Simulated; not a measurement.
# The (100) face of CsCl-type CaCd (slab Ca2Cd3): surface electronic structure

Aim: the bands that angle-resolved photoemission would see on the (100) face of CsCl-type CaCd (slab Ca2Cd3), and the vacuum level.

Program: an electronic-structure code. Level of theory: DFT, PBEsol, plane-wave PAW, default files, scalar-relativistic, in the first sound run; inputs show where later runs differ. Results are calculated unless marked as measured.

Most raw output is cut from this account.

## 1. The structure

The cell holds 5 atoms: 3 Cd and 2 Ca. Its edges and angles: a = 3.809 Å, b = 3.809 Å, c = 23.619 Å, α = 90.0°, β = 90.0°, γ = 90.0°. It derives from CaCd. How the cell was made: not stoichiometric; both faces alike. Regions: L1, 1 atom (1 Cd); L2, 1 atom (1 Ca); L3, 1 atom (1 Cd); rest, 2 atoms (1 Ca and 1 Cd). Vacuum lies along c.

## 2. Relaxing the atoms

The cut or typed positions aren't at rest, and spectra shift with geometry, so the relaxation comes first. 1 atoms are held to stand for the bulk.

Input file input.yaml:

```yaml
crystal:
  lattice:
    - [3.80926031, 0.0, 0.0]
    - [0.0, 3.80926031, 0.0]
    - [0.0, 0.0, 23.61852062]
  atoms:
    - { symbol: Cd, position: [0.5, 0.5, 0.661282765] }
    - { symbol: Ca, position: [1.0, 1.0, 0.580641382] }
    - { symbol: Cd, position: [0.5, 0.5, 0.5] }
    - { symbol: Ca, position: [1.0, 1.0, 0.419358618] }
    - { symbol: Cd, position: [0.5, 0.5, 0.338717235] }
kpoints:
  mp_grid: { grid: [8, 8, 1] }
scf:
  occupations: { method: fermi_dirac, width: 0.05 }
  n_extra_bands: 8
hamiltonian:
  xc: pbesol
  pseudopotentials: { kind: paw }
output:
  forces: true
  write_potential: true
  volumetric_format: []
relax:
  f_tol: 0.03
  max_steps: 45
  constraints: [{ sites: [2] }]
```

The run is started by

```bash
$ dft run input.yaml --threads 4 --pin off --max-ram 8192MiB --backend cpu --events-out ev --progress --plain --runs-dir out
```

Elapsed: 7.7 s, on 4 threads of Arm Neoverse V2, shared host; peak memory 0.75 GiB; 29 s of CPU time.

The steps of the relaxation:

| step | energy less that of the first step (eV) | largest force component (eV/Å) |
| --- | --- | --- |
| 1 | 0.0000 | 0.1092 |
| 2 | -0.0074 | 0.0577 |
| 3 | -0.0105 | 0.0035 |

Forces are held to the 16 operations that the run works with; a distortion that breaks them can't arise in this run.

The atoms that moved most (Å):

| atom | dx | dy | dz | length |
| --- | --- | --- | --- | --- |
| Cd1 | 0.000 | 0.000 | -0.101 | 0.101 |
| Cd5 | 0.000 | 0.000 | 0.101 | 0.101 |

Final coordinates:

```xyz
5
Lattice="3.8093 0.0000 0.0000 0.0000 3.8093 0.0000 0.0000 0.0000 23.6185" Properties=species:S:1:pos:R:3
Cd    1.9046    1.9046   15.5176
Ca    3.8093    3.8093   13.7090
Cd    1.9046    1.9046   11.8093
Ca    3.8093    3.8093    9.9095
Cd    1.9046    1.9046    8.1009
```

Numbers from this step:

```
free energy               : -28139.5058 eV
energy at zero smearing   : -28139.4836 eV
smearing term TS          : 0.04438 eV
Fermi energy              : 1.669 eV
symmetry operations       : 16
work function, upper face : 3.827 eV
work function, lower face : 3.827 eV
```

The relaxation ends 2.1 meV an atom lower, with a largest force component of 0.0035 eV/Å on the free atoms.

## 3. Layer-resolved bands, DOS and potential

This is the main run. States are solved along the surface zone's path and weighed by where they lie along the normal, since photoemission sees the top layers.

Input file input.yaml:

```yaml
crystal:
  lattice:
    - [3.80926031, 0.0, 0.0]
    - [0.0, 3.80926031, 0.0]
    - [0.0, 0.0, 23.61852062]
  atoms:
    - { symbol: Cd, position: [0.5, 0.5, 0.6570112567] }
    - { symbol: Ca, position: [1.0, 1.0, 0.5804338794] }
    - { symbol: Cd, position: [0.5, 0.5, 0.5] }
    - { symbol: Ca, position: [1.0, 1.0, 0.4195661206] }
    - { symbol: Cd, position: [0.5, 0.5, 0.3429887433] }
kpoints:
  mp_grid: { grid: [10, 10, 1] }
scf:
  occupations: { method: fermi_dirac, width: 0.05 }
  n_extra_bands: 10
hamiltonian:
  xc: pbesol
  pseudopotentials: { kind: paw }
output:
  forces: true
  write_potential: true
  volumetric_format: []
  efg: { contact_densities: true }
  dos:
    projected: true
    de: 0.05
    e_range: [-30, 12]
    method: { smearing: { sigma: 0.15, scheme: gaussian } }
  eigenstates:
    kpoints:
      - [0.5, 0.5, 0.0]
      - [0.475, 0.475, 0.0]
      - [0.45, 0.45, 0.0]
      - [0.425, 0.425, 0.0]
      - [0.4, 0.4, 0.0]
      - [0.375, 0.375, 0.0]
      # [... 40 more points ...]
      - [0.5, 0.42857143, 0.0]
      - [0.5, 0.46428571, 0.0]
    e_range: [-8.0, 4.0]
    unfold:
      supercell_matrix: [[1, 0, 0], [0, 1, 0], [0, 0, 1]]
      layers:
        axis: 3
        edges: [0.173631, 0.439675, 0.439775, 0.560225, 0.560325, 0.826369]
```

The job ended after 12 s (4 threads; peak memory 0.95 GiB; 46 s of CPU time).

Numbers from this step:

- free energy: -28139.5325 eV
- energy at zero smearing: -28139.5110 eV
- smearing term TS: 0.04286 eV
- Fermi energy: 1.707 eV
- zero of energy: Fermi level
- share of occupied states in no projected shell: 0.0482 of the occupied states in the window
- DOS at the Fermi level: 5.018 states/eV/cell
- work function, upper face: 3.765 eV
- work function, lower face: 3.765 eV

A(k,E), total over k along the path and E. Zero: Fermi level.

Values in eV⁻¹, 12 rows by 16 columns, each cell a mean:
```
1.22 2.30 3.59 3.37 3.68 3.92 3.78 3.78 3.96 3.79 2.90 2.53 2.80 3.14 2.05 1.22
1.57 2.12 2.21 2.44 2.94 2.63 2.11 2.21 2.03 1.74 2.73 3.26 2.98 2.12 2.32 1.58
1.42 1.56 2.09 2.73 2.45 1.62 1.30 1.49 2.11 1.87 0.89 0.81 0.86 1.30 1.22 1.42
4.11 3.31 2.95 1.94 0.73 0.87 0.94 0.92 1.07 1.75 1.83 1.47 1.52 1.82 3.09 4.11
2.10 1.42 0.56 0.56 0.91 0.66 0.41 0.53 0.89 1.29 1.13 1.07 1.19 1.27 1.60 2.09
0.94 1.04 0.46 0.17 0.20 0.48 0.73 0.62 0.27 0.27 0.91 0.83 1.05 1.55 1.21 0.94
1.17 1.21 1.14 0.65 0.20 0.14 0.14 0.14 0.16 0.40 1.18 1.94 1.81 1.40 1.28 1.17
0.25 0.72 1.14 1.07 0.93 0.82 0.70 0.76 0.90 1.08 1.29 1.46 1.28 1.01 0.60 0.25
0.07 0.10 0.50 1.03 0.98 0.74 0.60 0.65 0.92 1.06 0.78 0.32 0.23 0.14 0.09 0.07
0.04 0.04 0.08 0.37 0.92 0.95 0.96 0.95 0.95 0.60 0.11 0.07 0.07 0.05 0.04 0.04
0.03 0.03 0.04 0.06 0.16 0.55 0.80 0.70 0.27 0.08 0.04 0.04 0.04 0.03 0.03 0.03
0.02 0.02 0.02 0.03 0.04 0.07 0.08 0.07 0.05 0.03 0.03 0.02 0.02 0.02 0.02 0.02
```
Columns: k along the path (Å⁻¹) from 0 to 2.82; rows upwards: E (eV) from -7.7 to 3.18.

A(k,E), top over k along the path and E. Zero: Fermi level.

Ten even steps from '_' (0.01 eV⁻¹) to '@' (2.24 eV⁻¹), each cell a mean:
```
::--==******++++##%%##++==++**####**++==--------========--::
____..::++++++++**++++********++********++++++**####--..____
....::--------======--::::::----::----++********====++--....
------==--==++**++--========----::..::----------::....------
..::::..--++++==--::::......::------::............::..::::..
==++==++++------::::::......::------::......::::::::----====
@@##**======::..____..............::----::....::::::==##%%@@
----::::........________________..::--::......::::----::::--
......__________......______..........::::::::::::......::..
____..______________..::::::....______..................____
::::......____________________________..........::::....::::
....::::....____________________________::::::::::::::::....
......::::....______________________..::::------::::........
______....::........__________........::::::..........______
________....::......................::..........____________
__________....::::..__________..::::....____________________
____________......::::::::::::::......______________________
________________..................__________________________
____________________............____________________________
____________________________________________________________
____________________________________________________________
____________________________________________________________
```
Columns: k along the path (Å⁻¹) from 0 to 2.82; rows upwards: E (eV) from -7.7 to 3.18.

A(k,E), middle over k along the path and E. Zero: Fermi level.

Values in eV⁻¹, 12 rows by 16 columns, each cell a mean:
```
0.30 0.63 0.99 0.83 0.70 0.83 1.02 0.93 0.84 0.75 0.52 0.45 0.49 0.65 0.58 0.30
0.60 0.64 0.45 0.44 0.80 0.84 0.56 0.63 0.55 0.41 0.55 0.61 0.66 0.51 0.62 0.60
0.29 0.28 0.26 0.61 0.71 0.38 0.25 0.33 0.49 0.39 0.21 0.22 0.24 0.44 0.31 0.29
0.70 0.82 1.16 0.80 0.20 0.17 0.17 0.17 0.33 0.43 0.52 0.47 0.45 0.44 0.66 0.71
1.22 0.72 0.24 0.17 0.24 0.16 0.10 0.13 0.24 0.49 0.20 0.16 0.17 0.23 0.73 1.22
0.21 0.32 0.14 0.05 0.05 0.12 0.18 0.15 0.07 0.10 0.41 0.24 0.42 0.68 0.42 0.21
0.40 0.27 0.25 0.19 0.06 0.04 0.04 0.04 0.05 0.12 0.36 0.63 0.48 0.27 0.32 0.40
0.10 0.32 0.33 0.19 0.27 0.25 0.22 0.24 0.27 0.25 0.27 0.49 0.50 0.46 0.27 0.10
0.02 0.04 0.24 0.37 0.13 0.11 0.13 0.12 0.11 0.27 0.37 0.15 0.10 0.06 0.03 0.02
0.01 0.02 0.03 0.17 0.42 0.27 0.16 0.21 0.39 0.29 0.05 0.03 0.02 0.02 0.01 0.01
0.01 0.01 0.01 0.02 0.07 0.26 0.38 0.33 0.12 0.03 0.02 0.01 0.01 0.01 0.01 0.01
0.01 0.01 0.01 0.01 0.02 0.02 0.03 0.03 0.02 0.01 0.01 0.01 0.01 0.01 0.01 0.01
```
Columns: k along the path (Å⁻¹) from 0 to 2.82; rows upwards: E (eV) from -7.7 to 3.18.

Peaks of A(k,E) at the labelled points: for each region the eleven nearest the zero at most, each over 6 % of that point's highest, and the highest may be left out; weight and spread sum the levels within three half widths or 0.3 eV, so near peaks share levels. Peaks of the spectral function, the first 40 of 60 rows:

| point | weight on | E (eV) | A (1/eV) | weight near the peak | rms spread of levels (eV) |
| --- | --- | --- | --- | --- | --- |
| M | total | -2.86 | 1.774 | 1 | 0 |
| M | total | -2.12 | 1.839 | 1 | 0 |
| M | total | -0.62 | 3.967 | 3 | 0.206 |
| M | total | 0.12 | 7.123 | 5 | 0.129 |
| M | total | 1.48 | 2.65 | 2 | 0.115 |
| M | top | -2.86 | 0.521 | 0.282 | 0 |
| M | top | -2.12 | 0.786 | 0.449 | 0 |
| M | top | 0.12 | 3.304 | 2.283 | 0.115 |
| M | top | 1.42 | 0.915 | 0.617 | 0.108 |
| M | middle | -2.86 | 0.731 | 0.435 | 0 |
| M | middle | -2.12 | 0.267 | 0.101 | 0 |
| M | middle | -0.64 | 2.724 | 1.963 | 0.163 |
| M | middle | 1.62 | 1.124 | 0.766 | 0.095 |
| Γ | total | -6.14 | 1.684 | 1 | 0 |
| Γ | total | -5.2 | 1.719 | 1 | 0 |
| Γ | total | -4 | 1.676 | 1 | 0 |
| Γ | total | -1.5 | 1.67 | 1 | 0 |
| Γ | total | 0.2 | 1.774 | 1 | 0 |
| Γ | total | 1.4 | 3.237 | 2 | 0.059 |
| Γ | total | 2.48 | 6.181 | 4 | 0.065 |
| Γ | top | -6.14 | 0.428 | 0.243 | 0 |
| Γ | top | -5.2 | 0.787 | 0.471 | 0 |
| Γ | top | -4 | 0.573 | 0.339 | 0 |
| Γ | top | -1.5 | 0.632 | 0.379 | 0 |
| Γ | top | 0.2 | 0.721 | 0.41 | 0 |
| Γ | top | 1.4 | 1.313 | 0.826 | 0.059 |
| Γ | top | 2.48 | 1.993 | 1.285 | 0.067 |
| Γ | middle | -6.14 | 0.827 | 0.513 | 0 |
| Γ | middle | -5.2 | 0.144 | 0.058 | 0 |
| Γ | middle | -4 | 0.528 | 0.322 | 0 |
| Γ | middle | -1.5 | 0.4 | 0.24 | 0 |
| Γ | middle | 0.2 | 0.322 | 0.176 | 0 |
| Γ | middle | 1.4 | 0.594 | 0.346 | 0.059 |
| Γ | middle | 2.46 | 2.017 | 1.308 | 0.056 |
| X | total | -3.9 | 1.83 | 1 | 0 |
| X | total | -3.24 | 2.074 | 2 | 0.252 |
| X | total | -2.72 | 2.374 | 3 | 0.34 |
| X | total | -2.44 | 2.275 | 2 | 0.161 |
| X | total | -1.26 | 1.82 | 1 | 0 |
| X | total | -0.3 | 1.893 | 1 | 0 |

The DOS has structure finer than the step of the table below, so its rows give means over 2 eV, whole bins alone (the curve runs from -24.5 to 2.92 eV). Peaks (eV: height): total -22.5: 39.8, -8.7: 82.8; Cd 4d -8.7: 82.5; Cd 5s -3.7: 2.22, -3.4: 2.19, -3.0: 2.05, 2.1: 0.376; Cd 5p* 0.1: 2.83, 1.2: 2.10, 2.1: 4.76, 2.8: 5.23; Ca 4s -5.1: 0.582, -4.3: 0.546, -1.3: 0.873, -0.5: 1.08.

* holds the states left over by the projection beside any projected weight of its own, shared among the starred shells. DOS against E, zero at the Fermi level; means over each step; 7 of 8 lines; values in states/eV/cell:

| E (eV) | total | Cd 4d | Cd 5s | Cd 5p* | Ca 4s | Ca 3d* | Ca 4p |
| --- | --- | --- | --- | --- | --- | --- | --- |
| -22 | 6.00 | 0.00311 | 0.0136 | 4.1e-5 | 0.00566 | 0 | 0 |
| -20 | 0 | 0 | 0 | 0 | 0 | 0 | 0 |
| -18 | 0 | 0 | 0 | 0 | 0 | 0 | 0 |
| -16 | 0 | 0 | 0 | 0 | 0 | 0 | 0 |
| -14 | 0 | 0 | 0 | 0 | 0 | 0 | 0 |
| -12 | 0 | 0 | 0 | 0 | 0 | 0 | 0 |
| -10 | 0.122 | 0.122 | 8.8e-5 | 7.8e-5 | 3.5e-4 | 5.2e-5 | 2.6e-5 |
| -8 | 14.9 | 14.8 | 0.0147 | 0.00841 | 0.0190 | 0.00557 | 0.00345 |
| -6 | 0.386 | 0.00155 | 0.200 | 0.00269 | 0.177 | 0.00150 | 0.00262 |
| -4 | 1.83 | 0.0142 | 1.42 | 0.0469 | 0.302 | 0.0304 | 0.0140 |
| -2 | 1.34 | 0.00721 | 0.729 | 0.147 | 0.357 | 0.0973 | 0.00185 |
| 0 | 3.44 | 0.0105 | 0.242 | 1.61 | 0.512 | 1.07 | 0.00105 |

Simulated valence spectra by photon energy, shown to 13 eV, since a deeper line would dwarf them at some energies; the 100 % can be that line's tail at the edge; this run's widths, added to any smearing of the DOS itself: Gaussian 0.35 eV, Lorentzian 0.1 eV plus 0.03 an eV of depth. The intensity by binding energy, zero at the Fermi level; values in % of the maximum within 13 eV:

| binding energy (eV) | 21.2 eV | 150 eV | 600 eV | 1486.7 eV | 5950 eV |
| --- | --- | --- | --- | --- | --- |
| -1.0 | 0.229 | 0.627 | 0.0702 | 0.0727 | 0.126 |
| -0.5 | 0.668 | 1.45 | 0.0887 | 0.0952 | 0.206 |
| 0.0 | 11.0 | 20.0 | 0.338 | 0.413 | 1.55 |
| 0.5 | 12.6 | 26.1 | 0.557 | 0.733 | 3.10 |
| 1.0 | 5.30 | 13.7 | 0.428 | 0.574 | 2.47 |
| 1.5 | 2.92 | 9.65 | 0.394 | 0.538 | 2.42 |
| 2.0 | 1.67 | 7.38 | 0.372 | 0.521 | 2.52 |
| 2.5 | 1.74 | 11.0 | 0.564 | 0.844 | 4.70 |
| 3.0 | 1.68 | 14.9 | 0.794 | 1.23 | 7.17 |
| 3.5 | 1.41 | 15.8 | 0.907 | 1.39 | 7.97 |
| 4.0 | 1.08 | 12.4 | 0.818 | 1.20 | 6.32 |
| 4.5 | 0.933 | 8.56 | 0.684 | 0.921 | 4.09 |
| 5.0 | 0.927 | 7.05 | 0.694 | 0.874 | 3.27 |
| 5.5 | 0.858 | 4.48 | 0.709 | 0.811 | 2.16 |
| 6.0 | 0.973 | 3.37 | 0.872 | 0.934 | 1.76 |
| 6.5 | 1.22 | 2.13 | 1.20 | 1.22 | 1.44 |
| 7.0 | 2.04 | 2.63 | 2.04 | 2.04 | 2.13 |
| 7.5 | 4.35 | 4.86 | 4.36 | 4.38 | 4.43 |
| 8.0 | 16.5 | 16.7 | 16.6 | 16.6 | 16.7 |
| 8.5 | 86.2 | 85.7 | 86.3 | 86.5 | 86.6 |
| 9.0 | 50.8 | 51.6 | 50.7 | 50.5 | 50.5 |
| 9.5 | 8.58 | 9.22 | 8.57 | 8.55 | 8.56 |
| 10.0 | 3.08 | 3.74 | 3.09 | 3.08 | 3.09 |
| 10.5 | 1.59 | 2.30 | 1.61 | 1.60 | 1.61 |
| 11.0 | 0.978 | 1.74 | 0.995 | 0.989 | 1.000 |
| 11.5 | - | 1.49 | 0.682 | 0.676 | 0.684 |
| 12.0 | - | 1.38 | 0.501 | 0.494 | 0.501 |
| 12.5 | - | 1.36 | 0.387 | 0.380 | 0.386 |

Maxima picked by a test of local sharpness, so broad peaks and shoulders can be missing; peaks within 0.45 eV of a curve's cut are left out. Valence peaks, by row:

| photon energy (eV) | binding energy (eV) | height (% of the maximum within 13 eV) | main shell | its share (%) |
| --- | --- | --- | --- | --- |
| 21.2 | 8.65 | 100 | Cd 4d | 99.73 |
| 21.2 | 0.25 | 15.81 | Ca 3d* | 83.27 |
| 150 | 22.45 | 549.3 | Ca 3p | 99.96 |
| 150 | 8.65 | 100 | Cd 4d | 98.61 |
| 150 | 3.4 | 15.94 | Cd 5s | 80.76 |
| 150 | 0.25 | 29.97 | Ca 3d* | 78.83 |
| 600 | 22.45 | 15.92 | Ca 3p | 99.69 |
| 600 | 8.65 | 100 | Cd 4d | 99.96 |
| 1487 | 22.45 | 11.45 | Ca 3p | 99.53 |
| 1487 | 8.65 | 100 | Cd 4d | 99.95 |
| 5950 | 22.45 | 10.74 | Ca 3p | 98.81 |
| 5950 | 8.65 | 100 | Cd 4d | 99.77 |
| 5950 | 3.45 | 7.989 | Cd 5s | 93.6 |

The planar mean, electrostatic potential oscillates, so the rows of the table below give means over windows of 1.92 Å about each position, cut where the curve ends. Its maxima inside the range that stand out by 2 % of the span (Å: eV): 9.0: -2.67, 10.9: -1.82, 12.7: -1.82, 14.6: -2.67. Its minima: 8.1: -4.59, 9.9: -8.27, 11.8: -4.52, 13.7: -8.27, 15.5: -4.59.

From the Fermi level. Table of planar mean, electrostatic potential by z; means over each step:

| z (Å) | planar mean, electrostatic potential (eV) |
| --- | --- |
| 0.96 | 3.77 |
| 2.88 | 3.77 |
| 4.80 | 3.75 |
| 6.72 | 1.98 |
| 8.64 | -3.98 |
| 10.56 | -4.68 |
| 12.48 | -3.65 |
| 14.40 | -5.10 |
| 16.32 | -0.318 |
| 18.24 | 3.69 |
| 20.16 | 3.76 |
| 22.08 | 3.77 |

Recipe: projected DOS times atomic cross section and asymmetry factor (linear light, 0° from the polarisation), occupied states only, Fermi edge at 300 K, a Lorentzian width of 0.1 eV growing by 0.03 eV per eV of binding energy, and a resolution of 0.35 eV. Each atom is damped by exp[−depth/(λ cos θ)], θ = 45° from the normal, λ from the universal curve. Curves are cut 10 eV under the photon energy, above any shell that the free atom's threshold puts out of reach, or at the lower edge of the window: 11.2 eV at 21.2 eV, 24.5 eV at 150 eV, 24.5 eV at 600 eV, 24.5 eV at 1486.7 eV and 24.5 eV at 5950 eV. A star in tables and legends marks shells that hold the states left over by the projection (4.8 % of the filled ones), a stand-in for orbitals that the files don't project on. Matrix elements of the solid and inelastic losses aren't modelled, nor non-dipole terms, which matter above 3 keV.

How the area divides among the shells (%):

| shell | 21.2 eV | 150 eV | 600 eV | 1486.7 eV | 5950 eV |
| --- | --- | --- | --- | --- | --- |
| Cd 5s | 0.2 | 3.7 | 1.4 | 2.6 | 15.4 |
| Cd 5p* | 2.1 | 0.1 | 0.1 | 0.2 | 0.8 |
| Cd 4d | 81.6 | 9.6 | 78.9 | 82.3 | 70.3 |
| Ca 4s | 1.9 | 1.4 | 0.4 | 0.6 | 2.0 |
| Ca 3p | 0.0 | 82.2 | 19.1 | 14.3 | 11.4 |
| Ca 3d* | 14.1 | 3.0 | 0.1 | 0.0 | 0.0 |

Regions along c: top from 13.2 to 19.5 Å, middle from 10.4 to 13.2 Å.

States with weight above 0.08 nearest the zero at M of the zone, within the window kept, -6.1 to 3.2 eV (levels that the program groups as degenerate share a row):

| E (eV) | weight, total | weight, top | weight, middle |
| --- | --- | --- | --- |
| -2.86 | 1.00 | 0.28 | 0.43 |
| -2.11 | 1.00 | 0.45 | 0.10 |
| -0.64 | 2.00 | 0.18 | 1.63 |
| -0.20 | 1.00 | 0.34 | 0.33 |
| 0.12 | 2.00 | 0.97 | 0.05 |
| 0.12 | 2.00 | 0.97 | 0.05 |
| 1.40 | 1.00 | 0.42 | 0.17 |
| 1.63 | 1.00 | 0.20 | 0.60 |
| 3.15 | 1.00 | 0.44 | 0.11 |

States with weight above 0.08 nearest the zero at Γ of the zone, within the window kept, -6.1 to 3.2 eV (levels that the program groups as degenerate share a row):

| E (eV) | weight, total | weight, top | weight, middle |
| --- | --- | --- | --- |
| -6.15 | 1.00 | 0.24 | 0.51 |
| -5.20 | 1.00 | 0.47 | 0.06 |
| -4.00 | 1.00 | 0.34 | 0.32 |
| -1.50 | 1.00 | 0.38 | 0.24 |
| 0.20 | 1.00 | 0.41 | 0.18 |
| 1.34 | 1.00 | 0.40 | 0.20 |
| 1.46 | 1.00 | 0.42 | 0.15 |
| 2.44 | 2.00 | 0.52 | 0.96 |
| 2.48 | 1.00 | 0.39 | 0.15 |
| 2.60 | 1.00 | 0.37 | 0.20 |

States with weight above 0.08 nearest the zero at X of the zone, within the window kept, -6.1 to 3.2 eV (levels that the program groups as degenerate share a row):

| E (eV) | weight, total | weight, top | weight, middle |
| --- | --- | --- | --- |
| -2.74 | 1.00 | 0.36 | 0.27 |
| -2.41 | 1.00 | 0.22 | 0.56 |
| -1.26 | 1.00 | 0.48 | 0.05 |
| -0.30 | 1.00 | 0.35 | 0.30 |
| 0.38 | 1.00 | 0.31 | 0.39 |
| 1.74 | 1.00 | 0.41 | 0.18 |
| 1.77 | 1.00 | 0.36 | 0.27 |
| 1.99 | 1.00 | 0.47 | 0.06 |
| 2.31 | 1.00 | 0.39 | 0.23 |
| 2.48 | 1.00 | 0.40 | 0.19 |

The largest force component on a free atom is 0.113 eV/Å, so the geometry isn't quite at rest for these settings. The work function differs by 0.06 eV from that of the relaxation's coarser mesh, a measure of the mesh error. At the Fermi level the DOS is 5.02 states/eV a cell.

[end of part 1 of 2]

[Logs are printed without paths, hosts, clocks, repeated set-up lines and the standing remarks that a program may print on its own settings, such as how far it seeks lower states.]

[Hosts, paths, dates, database ids (printed as entryN), source tags and the programs' standing remarks are cut or masked in the printed files.]

[Maps of the electrostatic potential energy from the program leave out the sawtooth potential of an applied field or a dipole correction, so their vacuum need not be flat; work functions include it.]
